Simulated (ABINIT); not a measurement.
# LiCl (Fm-3m): Bethe-Salpeter spectra with ABINIT, part 2 of 3

Wanted: excitons and ε₂ of LiCl (Fm-3m), with cost.

ABINIT 10.8.3; PBE and many-body steps on it, plane waves. Known limits of the many-body steps: not at the basis limit; bindings not settled in the k mesh.

So far. Step 5 (Excitons): The lowest state lies at 8.060 eV, 0.948 eV under the direct gap. Step 6 (Triplet (no exchange term)): The lowest triplet lies at 7.997 eV; without spin-orbit coupling triplets are dark, so no spectrum is read.

## (7) Beyond Tamm-Dancoff

Level of this step: Bethe-Salpeter equation on PBE with a scissors shift, plane waves, norm-conserving pseudopotentials (ABINIT).

Contents of run.abi:

```
acell 3*1.0 Angstrom
rprim 
  0.000000000000 2.571500000000 2.571500000000
  2.571500000000 0.000000000000 2.571500000000
  2.571500000000 2.571500000000 -0.000000000000
ntypat 2
znucl 3 17
natom 2
typat 1 2
xred 
  0.000000000000 0.000000000000 0.000000000000
  0.500000000000 0.500000000000 0.500000000000
pp_dirpath "pseudos"
pseudos "Li.upf, Cl.upf"
ecut 33
ngkpt 6 6 6
nshiftk 1
shiftk 0 0 0
kptopt 1
chksymbreak 0
istwfk *1
occopt 1
irdwfk 1
optdriver 99
bs_calctype 1
mbpt_sciss 2.723 eV
bs_loband 3
nband 7
bs_exchange_term 1
bs_coulomb_term 11
bs_coupling 1
bs_algorithm 1
bs_freq_mesh 0 13 0.1 eV
zcut 0.15 eV
ecuteps 4
ecutwfn 16.5
inclvkb 2
irdscr 1
indata_prefix "in"
outdata_prefix "out"
tmpdata_prefix "tmp"
```

Run with:

```bash
> OMP_NUM_THREADS=1 mpirun -n 8 abinit run.abi > log
```

Numbers of over 12 decimals in the logs are rounded to 6 here.

Output:

```text
.Version 10.8.3 of ABINIT. v10.8.2 released Aug 2026.

 Symmetries : space group Fm -3 m (#225); Bravais cF (face-center cubic)
[... echo of the input left out ...]
== DATASET  1 ==================================================================
-   mpi_nproc: 8, omp_nthreads: 1 (-1 if OMP is not activated)

--- !DatasetInfo
iteration_state: {dtset: 1, }
dimensions: {natom: 2, nkpt: 16, mband: 7, nsppol: 1, nspinor: 1, nspden: 1, mpw: 754, }
cutoff_energies: {ecut:  16.5, pawecutdg:  -1.0, }
electrons: {nelect:   1.00000000E+01, charge:   0.00000000E+00, occopt:   1.00000000E+00, tsmear:   1.00000000E-02, }

 Exciton: Calculation of dielectric properties by solving the Bethe-Salpeter equation
 in frequency domain and reciprocal space on a transitions basis set.
 Based on a program developed by L. Reining, V. Olevano, F. Sottile,
 S. Albrecht, and G. Onida. Incorporated in ABINIT by M. Giantomassi.

.Using double precision arithmetic ; gwpc =  8

[... cell and pseudopotentials left out ...]
--------------------------------------------------------------------------------

 ==== K-mesh for the wavefunctions ====
 Number of points in the irreducible wedge :    16
[... list of points left out ...]
 Together with 48 symmetry operations and time-reversal symmetry
 yields   216 points in the full Brillouin Zone.

 ==== Q-mesh for the screening function ====
 Number of points in the irreducible wedge :    16
[... list of points left out ...]
 Together with 48 symmetry operations and time-reversal symmetry
 yields   216 points in the full Brillouin Zone.

 vcoul_init : cutoff-mode = AUXILIARY_FUNCTION
 q-points for optical limit:   1
     1)      0.000010    0.000020    0.000030
 setmesh: FFT mesh size selected  =    20x   20x   20
[...]
q = (  0.000000  0.000000  0.893048) [r.l.u.]
 q = (  0.000000  0.773402  0.773402) [r.l.u.]
 q = (  0.773402  0.000000  0.773402) [r.l.u.]
 q = (  0.773402  0.773402  0.000000) [r.l.u.]
 Number of electrons calculated from density =    9.9945; Expected =   10.0000
 average of density, n =  0.043549
 r_s =    1.7632
 omega_plasma =   20.1300 [eV]

. Writing resonant excitonic Hamiltonian on file out_BSR; file size=   0.01 [Gb].
. Writing coupling excitonic Hamiltonian on file out_BSC; file size=   0.01 [Gb].
. Direct diagonalization of the full excitonic Hamiltonian, Matrix size= 2592
. Using LAPACK sequential version to solve FHv = ev with H positive definite.
 First excitonic eigenvalue:    8.07 [eV].
 Last  excitonic eigenvalue:   14.62 [eV].

 GW  direct gap       9.01  0.00 [eV]
 EXC direct gap       8.07  0.00 [eV]
 EXC binding energy   0.94  0.00 [eV]

 Excitonic eigenvalues up to the GW energy gap [eV]
*** (  8.07  0.00)
*** (  8.09  0.00)
*** (  8.09  0.00)
[...]
*** (  8.95  0.00)
*** (  8.95  0.00)

 Macroscopic dielectric function:
 omega [eV] <KS_RPA_nlf>  <GW_RPA_nlf>  <BSE>
   0.0000   2.5034   0.0000   2.1527   0.0000   2.2933   0.0000
   0.1000   2.5036   0.0006   2.1528   0.0003   2.2935   0.0004
   0.2000   2.5042   0.0012   2.1531   0.0005   2.2939   0.0008
[...]
0.8000   2.5159   0.0047   2.1582   0.0021   2.3021   0.0033
   0.9000   2.5193   0.0054   2.1597   0.0023   2.3045   0.0038

 Writing KS-RPA macroscopic dielectric function without local fields to file: out_RPA_NLF_MDF
 Writing GW-RPA macroscopic dielectric function without local fields to file: out_GW_NLF_MDF
 Writing EXC Macroscopic dielectric function to file: out_EXC_MDF

== END DATASET(S) ==============================================================
================================================================================

 -outvars: echo values of variables after computation  --------
           etotal      0.0000000000E+00
            nband           7
             nkpt          16
          spgroup         225
 [... the other variables as echoed above ...]

 Calculation completed.
```

Wall time 77 s (8 MPI ranks of AMD EPYC 7B13 (Zen 3), shared host); peak memory 0.82 GiB.

Numbers from this step:

* direct gap of the transition levels: 9.008 eV
* transitions in the window: 1296
* lowest state: 8.07 eV
* binding of the lowest state below the direct gap: 0.9380 eV
* Coulomb term of one mesh cell: 0.7638 eV

The binding is 1.2 times the screened Coulomb term of one mesh cell (0.76 eV), so it is not shown settled.

The lowest state lies at 8.070 eV, 0.938 eV under the direct gap.

The ε₂ has structure finer than the step of the table below, so its rows give means over 0.5 eV, whole bins alone (the curve runs from 0 to 13 eV). Peaks (eV: height): BSE 8.10: 7.26, 8.60: 8.21, 9.90: 3.68, 10.60: 3.19, 11.60: 3.61; no electron-hole interaction 9.80: 3.52, 10.80: 5.71, 11.40: 6.21, 12.40: 6.40, 12.80: 6.49; Kohn-Sham, no shift 7.10: 3.46, 8.10: 5.67, 8.70: 6.19, 9.70: 6.22, 10.10: 6.46.

Mean over the three Cartesian directions of q; broadening 0.15 eV; transition window only. Limits: finite bands, cutoff and mesh; exciton not shown settled in the k mesh. Table of ε₂ by photon energy; means over each step:

| photon energy (eV) | BSE | no electron-hole interaction | Kohn-Sham, no shift |
| --- | --- | --- | --- |
| 0.5 | 0.00207 | 0.00128 | 0.00294 |
| 1.0 | 0.00422 | 0.00259 | 0.00600 |
| 1.5 | 0.00652 | 0.00397 | 0.00932 |
| 2.0 | 0.00908 | 0.00545 | 0.0131 |
| 2.5 | 0.0120 | 0.00706 | 0.0176 |
| 3.0 | 0.0155 | 0.00889 | 0.0231 |
| 3.5 | 0.0198 | 0.0110 | 0.0302 |
| 4.0 | 0.0253 | 0.0134 | 0.0399 |
| 4.5 | 0.0327 | 0.0163 | 0.0541 |
| 5.0 | 0.0431 | 0.0199 | 0.0769 |
| 5.5 | 0.0586 | 0.0244 | 0.122 |
| 6.0 | 0.0841 | 0.0303 | 0.306 |
| 6.5 | 0.132 | 0.0384 | 0.661 |
| 7.0 | 0.246 | 0.0499 | 2.65 |
| 7.5 | 0.729 | 0.0678 | 2.32 |
| 8.0 | 4.54 | 0.0995 | 4.93 |
| 8.5 | 5.87 | 0.182 | 4.72 |
| 9.0 | 2.31 | 0.513 | 4.54 |
| 9.5 | 2.61 | 1.52 | 4.62 |
| 10.0 | 3.04 | 2.68 | 5.77 |
| 10.5 | 2.57 | 3.65 | 4.59 |
| 11.0 | 2.30 | 4.67 | 3.00 |
| 11.5 | 2.95 | 5.31 | 1.97 |
| 12.0 | 3.19 | 3.72 | 0.891 |
| 12.5 | 3.26 | 5.68 | 0.447 |

## (8) Dielectric constant by perturbation theory

ε∞ sets how strongly the crystal screens. Perturbation theory gives it with local fields and without a sum over empty bands.

This step: DFT, PBE, linear response to an electric field, plane waves, norm-conserving pseudopotentials.

Contents of run.abi:

```
acell 3*1.0 Angstrom
rprim 
  0.000000000000 2.571500000000 2.571500000000
  2.571500000000 0.000000000000 2.571500000000
  2.571500000000 2.571500000000 -0.000000000000
ntypat 2
znucl 3 17
natom 2
typat 1 2
xred 
  0.000000000000 0.000000000000 0.000000000000
  0.500000000000 0.500000000000 0.500000000000
pp_dirpath "pseudos"
pseudos "Li.upf, Cl.upf"
ecut 33
ngkpt 8 8 8
nshiftk 1
shiftk 0.5 0.5 0.5
chksymbreak 0
ndtset 3
nband 5
occopt 1
istwfk *1
nstep 60
tolwfr1 1e-18
iscf2 -3
rfelfd2 2
kptopt2 2
getwfk2 1
tolwfr2 1e-18
rfelfd3 3
kptopt3 2
getwfk3 1
getddk3 2
tolvrs3 1e-08
rfdir 1 1 1
nqpt2 1
nqpt3 1
qpt 0 0 0
prtwf3 0
prtden 0
optforces1 0
optstress1 0
kptopt1 1
indata_prefix "in"
outdata_prefix "out"
tmpdata_prefix "tmp"
```

Output:

```text
.Version 10.8.3 of ABINIT. v10.8.2 released Aug 2026.

 DATASET    1 : space group Fm -3 m (#225); Bravais cF (face-center cubic)
[... echo of the input left out ...]
== DATASET  1 ==================================================================
-   mpi_nproc: 8, omp_nthreads: 1 (-1 if OMP is not activated)

--- !DatasetInfo
iteration_state: {dtset: 1, }
dimensions: {natom: 2, nkpt: 60, mband: 5, nsppol: 1, nspinor: 1, nspden: 1, mpw: 2100, }
cutoff_energies: {ecut:  33.0, pawecutdg:  -1.0, }
[...]
(from electric field response)
   if specified in the inputs, charge neutrality has been imposed
     j1       j2             matrix element
  dir pert dir pert     real part    imaginary part

[...]
2    2   3    4        -0.0000000000         0.0000000000
   3    2   3    4        -1.1880982913         0.0000000000

== END DATASET(S) ==============================================================
================================================================================

 -outvars: echo values of variables after computation  --------
          spgroup         225
 [... the other variables as echoed above ...]

 Calculation completed.
```

Wall time 42 s (8 MPI ranks); peak memory 0.78 GiB; 5.5 min of CPU time.

The field response gives a mean ε∞ of 2.95, which the model screening below takes as its input.

## (9) Model screening

This step: Bethe-Salpeter equation on PBE with a scissors shift, plane waves, norm-conserving pseudopotentials.

Contents of run.abi:

```
acell 3*1.0 Angstrom
rprim 
  0.000000000000 2.571500000000 2.571500000000
  2.571500000000 0.000000000000 2.571500000000
  2.571500000000 2.571500000000 -0.000000000000
ntypat 2
znucl 3 17
natom 2
typat 1 2
xred 
  0.000000000000 0.000000000000 0.000000000000
  0.500000000000 0.500000000000 0.500000000000
pp_dirpath "pseudos"
pseudos "Li.upf, Cl.upf"
ecut 33
ngkpt 6 6 6
nshiftk 1
shiftk 0 0 0
kptopt 1
chksymbreak 0
istwfk *1
occopt 1
irdwfk 1
optdriver 99
bs_calctype 1
mbpt_sciss 2.723 eV
bs_loband 3
nband 8
bs_exchange_term 1
bs_coulomb_term 21
bs_coupling 0
bs_algorithm 2
bs_freq_mesh 0 15 0.1 eV
zcut 0.15 eV
ecuteps 4
ecutwfn 16.5
inclvkb 2
mdf_epsinf 2.95
irdden 1
bs_haydock_niter 300
bs_haydock_tol -0.02 0
indata_prefix "in"
outdata_prefix "out"
tmpdata_prefix "tmp"
```

Output:

```text
.Version 10.8.3 of ABINIT. v10.8.2 released Aug 2026.

 Symmetries : space group Fm -3 m (#225); Bravais cF (face-center cubic)
[... echo of the input left out ...]
== DATASET  1 ==================================================================
-   mpi_nproc: 8, omp_nthreads: 1 (-1 if OMP is not activated)

--- !DatasetInfo
iteration_state: {dtset: 1, }
dimensions: {natom: 2, nkpt: 16, mband: 8, nsppol: 1, nspinor: 1, nspden: 1, mpw: 754, }
cutoff_energies: {ecut:  16.5, pawecutdg:  -1.0, }
[...]
0.1000   2.8279   0.0007   2.4128   0.0003   2.5871   0.0004
   0.2000   2.8286   0.0013   2.4131   0.0006   2.5876   0.0009
[...]
0.8000   2.8420   0.0054   2.4191   0.0024   2.5966   0.0036
   0.9000   2.8458   0.0061   2.4208   0.0027   2.5992   0.0041

== END DATASET(S) ==============================================================
================================================================================

 -outvars: echo values of variables after computation  --------
           etotal      0.0000000000E+00
            nband           8
             nkpt          16
          spgroup         225
 [... the other variables as echoed above ...]

 Calculation completed.
```

Run time: 17 s. Hardware: 8 MPI ranks; peak memory 0.71 GiB; 2.2 min of CPU time.

This step gave:

- direct gap of the transition levels: 9.008 eV
- transitions in the window: 1944
- Coulomb term of one mesh cell: 0.7124 eV

## (10) Empty states on the mesh, 8×8×8 mesh, 19 bands

This step: DFT, PBE, plane waves, norm-conserving pseudopotentials.

Contents of run.abi:

```
acell 3*1.0 Angstrom
rprim 
  0.000000000000 2.571500000000 2.571500000000
  2.571500000000 0.000000000000 2.571500000000
  2.571500000000 2.571500000000 -0.000000000000
ntypat 2
znucl 3 17
natom 2
typat 1 2
xred 
  0.000000000000 0.000000000000 0.000000000000
  0.500000000000 0.500000000000 0.500000000000
pp_dirpath "pseudos"
pseudos "Li.upf, Cl.upf"
ecut 33
ngkpt 8 8 8
nshiftk 1
shiftk 0.11 0.21 0.31
kptopt 3
chksymbreak 0
iscf -2
irdden 1
istwfk *1
nband 19
nbdbuf 4
tolwfr 1e-09
nstep 60
prtvol 0
indata_prefix "in"
outdata_prefix "out"
tmpdata_prefix "tmp"
```

Output:

```text
.Version 10.8.3 of ABINIT. v10.8.2 released Aug 2026.

 Symmetries : space group Fm -3 m (#225); Bravais cF (face-center cubic)
[... echo of the input left out ...]
== DATASET  1 ==================================================================
-   mpi_nproc: 8, omp_nthreads: 1 (-1 if OMP is not activated)

--- !DatasetInfo
iteration_state: {dtset: 1, }
dimensions: {natom: 2, nkpt: 512, mband: 19, nsppol: 1, nspinor: 1, nspden: 1, mpw: 2105, }
cutoff_energies: {ecut:  33.0, pawecutdg:  -1.0, }
[...]
-1.59114   -0.48404    0.00579    0.00670    0.00699    0.23949    0.43769    0.44051
   0.44088    0.50993    0.52596    0.54147    0.54936    0.56465    0.61710    0.98856
   1.09114    1.09215    1.09773
 prteigrs : prtvol=0 or 1, do not print more k-points.

== END DATASET(S) ==============================================================
================================================================================

 -outvars: echo values of variables after computation  --------
            nband          19
             nkpt         512
          spgroup         225
 [... the other variables as echoed above ...]

 Calculation completed.
```

The job ended after 37 s (8 MPI ranks; peak memory 0.83 GiB).

This step gave:

```yaml
gap: 6.327 eV
k_of_the_valence_top: 0.0138, 0.0263, 0.0388
k_of_the_conduction_bottom: 0.0138, 0.0263, 0.0388
least_direct_gap: 6.327 eV
k_points_computed: 512
lowest_point_of_the_top_converged_band_above_the_valence_top: 16.60 eV
```

On this mesh the gap is 6.327 eV.

## (11) Denser, shifted k mesh (8×8×8)

This step: Bethe-Salpeter equation on PBE with a scissors shift, plane waves, norm-conserving pseudopotentials.

run.abi, as its differences from that of step 10:

```diff
@@ -20,10 +20,23 @@
 chksymbreak 0
-iscf -2
+istwfk *1
+occopt 1
+irdwfk 1
+optdriver 99
+bs_calctype 1
+mbpt_sciss 2.723 eV
+bs_loband 3
+nband 9
+bs_exchange_term 1
+bs_coulomb_term 21
+bs_coupling 0
+bs_algorithm 2
+bs_freq_mesh 0 15 0.1 eV
+zcut 0.15 eV
+ecuteps 3
+ecutwfn 16.5
+inclvkb 2
+mdf_epsinf 2.95
 irdden 1
-istwfk *1
-nband 19
-nbdbuf 4
-tolwfr 1e-09
-nstep 60
-prtvol 0
+bs_haydock_niter 300
+bs_haydock_tol -0.02 0
 indata_prefix "in"
```

Output:

```text
.Version 10.8.3 of ABINIT. v10.8.2 released Aug 2026.

 Symmetries : space group Fm -3 m (#225); Bravais cF (face-center cubic)
[... echo of the input left out ...]
== DATASET  1 ==================================================================
-   mpi_nproc: 8, omp_nthreads: 1 (-1 if OMP is not activated)

--- !DatasetInfo
iteration_state: {dtset: 1, }
dimensions: {natom: 2, nkpt: 512, mband: 9, nsppol: 1, nspinor: 1, nspden: 1, mpw: 749, }
cutoff_energies: {ecut:  16.5, pawecutdg:  -1.0, }
[...]
0.1000   2.9753   0.0007   2.5348   0.0003   2.8048   0.0005
   0.2000   2.9759   0.0014   2.5351   0.0006   2.8053   0.0011
[...]
0.8000   2.9898   0.0056   2.5413   0.0025   2.8161   0.0043
   0.9000   2.9937   0.0063   2.5431   0.0028   2.8192   0.0049

== END DATASET(S) ==============================================================
================================================================================

 -outvars: echo values of variables after computation  --------
           etotal      0.0000000000E+00
            nband           9
             nkpt         512
          spgroup         225
 [... the other variables as echoed above ...]

 Calculation completed.
```

It took 4 min on 8 MPI ranks; peak memory 3.4 GiB.

Numbers from this step:

| Quantity | Value |
| --- | --- |
| direct gap of the transition levels | 9.050 eV |
| transitions in the window | 6144 |
| Coulomb term of one mesh cell | 0.5343 eV |

## (12) Empty states on the mesh, 10×10×10 mesh, 19 bands

This step: DFT, PBE, plane waves, norm-conserving pseudopotentials.

Contents of run.abi:

```
acell 3*1.0 Angstrom
rprim 
  0.000000000000 2.571500000000 2.571500000000
  2.571500000000 0.000000000000 2.571500000000
  2.571500000000 2.571500000000 -0.000000000000
ntypat 2
znucl 3 17
natom 2
typat 1 2
xred 
  0.000000000000 0.000000000000 0.000000000000
  0.500000000000 0.500000000000 0.500000000000
pp_dirpath "pseudos"
pseudos "Li.upf, Cl.upf"
ecut 33
ngkpt 10 10 10
nshiftk 1
shiftk 0.11 0.21 0.31
kptopt 3
chksymbreak 0
iscf -2
irdden 1
istwfk *1
nband 19
nbdbuf 4
tolwfr 1e-09
nstep 60
prtvol 0
indata_prefix "in"
outdata_prefix "out"
tmpdata_prefix "tmp"
```

Output:

```text
.Version 10.8.3 of ABINIT. v10.8.2 released Aug 2026.

 Symmetries : space group Fm -3 m (#225); Bravais cF (face-center cubic)
[... echo of the input left out ...]
== DATASET  1 ==================================================================
-   mpi_nproc: 8, omp_nthreads: 1 (-1 if OMP is not activated)

--- !DatasetInfo
iteration_state: {dtset: 1, }
dimensions: {natom: 2, nkpt: 1000, mband: 19, nsppol: 1, nspinor: 1, nspden: 1, mpw: 2102, }
cutoff_energies: {ecut:  33.0, pawecutdg:  -1.0, }
[...]
-1.59114   -0.48411    0.00625    0.00683    0.00702    0.23897    0.43866    0.44049
   0.44072    0.51502    0.52765    0.54084    0.54682    0.55898    0.61577    0.98894
   1.09373    1.09439    1.09803
 prteigrs : prtvol=0 or 1, do not print more k-points.

== END DATASET(S) ==============================================================
================================================================================

 -outvars: echo values of variables after computation  --------
            nband          19
             nkpt        1000
          spgroup         225
 [... the other variables as echoed above ...]

 Calculation completed.
```

Run time: 69 s. Hardware: 8 MPI ranks; peak memory 1.1 GiB.

Numbers from this step:

```yaml
gap: 6.310 eV
k_of_the_valence_top: -0.089, -0.079, -0.169
k_of_the_conduction_bottom: 0.011, 0.021, 0.031
least_direct_gap: 6.312 eV
k_points_computed: 1000
lowest_point_of_the_top_converged_band_above_the_valence_top: 16.56 eV
```

On this mesh the gap is 6.310 eV.

## (13) Denser, shifted k mesh (10×10×10)

This step: Bethe-Salpeter equation on PBE with a scissors shift, plane waves, norm-conserving pseudopotentials.

run.abi, as its differences from that of step 12:

```diff
@@ -20,10 +20,23 @@
 chksymbreak 0
-iscf -2
+istwfk *1
+occopt 1
+irdwfk 1
+optdriver 99
+bs_calctype 1
+mbpt_sciss 2.723 eV
+bs_loband 3
+nband 7
+bs_exchange_term 1
+bs_coulomb_term 21
+bs_coupling 0
+bs_algorithm 2
+bs_freq_mesh 0 15 0.1 eV
+zcut 0.15 eV
+ecuteps 3
+ecutwfn 16.5
+inclvkb 2
+mdf_epsinf 2.95
 irdden 1
-istwfk *1
-nband 19
-nbdbuf 4
-tolwfr 1e-09
-nstep 60
-prtvol 0
+bs_haydock_niter 300
+bs_haydock_tol -0.02 0
 indata_prefix "in"
```

Output:

```text
.Version 10.8.3 of ABINIT. v10.8.2 released Aug 2026.

 Symmetries : space group Fm -3 m (#225); Bravais cF (face-center cubic)
[... echo of the input left out ...]
== DATASET  1 ==================================================================
-   mpi_nproc: 8, omp_nthreads: 1 (-1 if OMP is not activated)

--- !DatasetInfo
iteration_state: {dtset: 1, }
dimensions: {natom: 2, nkpt: 1000, mband: 7, nsppol: 1, nspinor: 1, nspden: 1, mpw: 750, }
cutoff_energies: {ecut:  16.5, pawecutdg:  -1.0, }
[...]
0.1000   2.5103   0.0006   2.1591   0.0003   2.3649   0.0004
   0.2000   2.5109   0.0012   2.1593   0.0005   2.3653   0.0009
[...]
0.8000   2.5225   0.0047   2.1644   0.0021   2.3740   0.0035
   0.9000   2.5259   0.0053   2.1659   0.0023   2.3765   0.0040

== END DATASET(S) ==============================================================
================================================================================

 -outvars: echo values of variables after computation  --------
           etotal      0.0000000000E+00
            nband           7
             nkpt        1000
          spgroup         225
 [... the other variables as echoed above ...]

 Calculation completed.
```

Elapsed: 4.1 min, on 8 MPI ranks; peak memory 4.6 GiB; 33 min of CPU time.

This step gave:

| Item | Value |
| --- | --- |
| direct gap of the transition levels | 9.035 eV |
| transitions in the window | 6000 |
| Coulomb term of one mesh cell | 0.4274 eV |

(Continued in part 3 of 3.)

[Paths, hosts, dates, memory and timing lines, banners, echoed tables and standing remarks are left out of the program output.]

[Logs are printed without paths, hosts, clocks, repeated set-up lines and the standing remarks that a program may print on its own settings, such as how far it seeks lower states.]

[Runs of the session that timed out or met a known fault of the program may be left out.]

[Hosts, paths, dates, database ids (printed as entryN), source tags and the programs' standing remarks are cut or masked in the printed files.]

[G0W0 gaps are taken among the corrected bands and points alone; a level outside them can change the order at an edge.]

[Where the unnamed code stands beside ABINIT at settings called matched, ABINIT's density can come from a denser mesh and the files from another edition; pairs whose starting gaps differed by over 0.03 eV were left out, so agreement reads better than it is.]
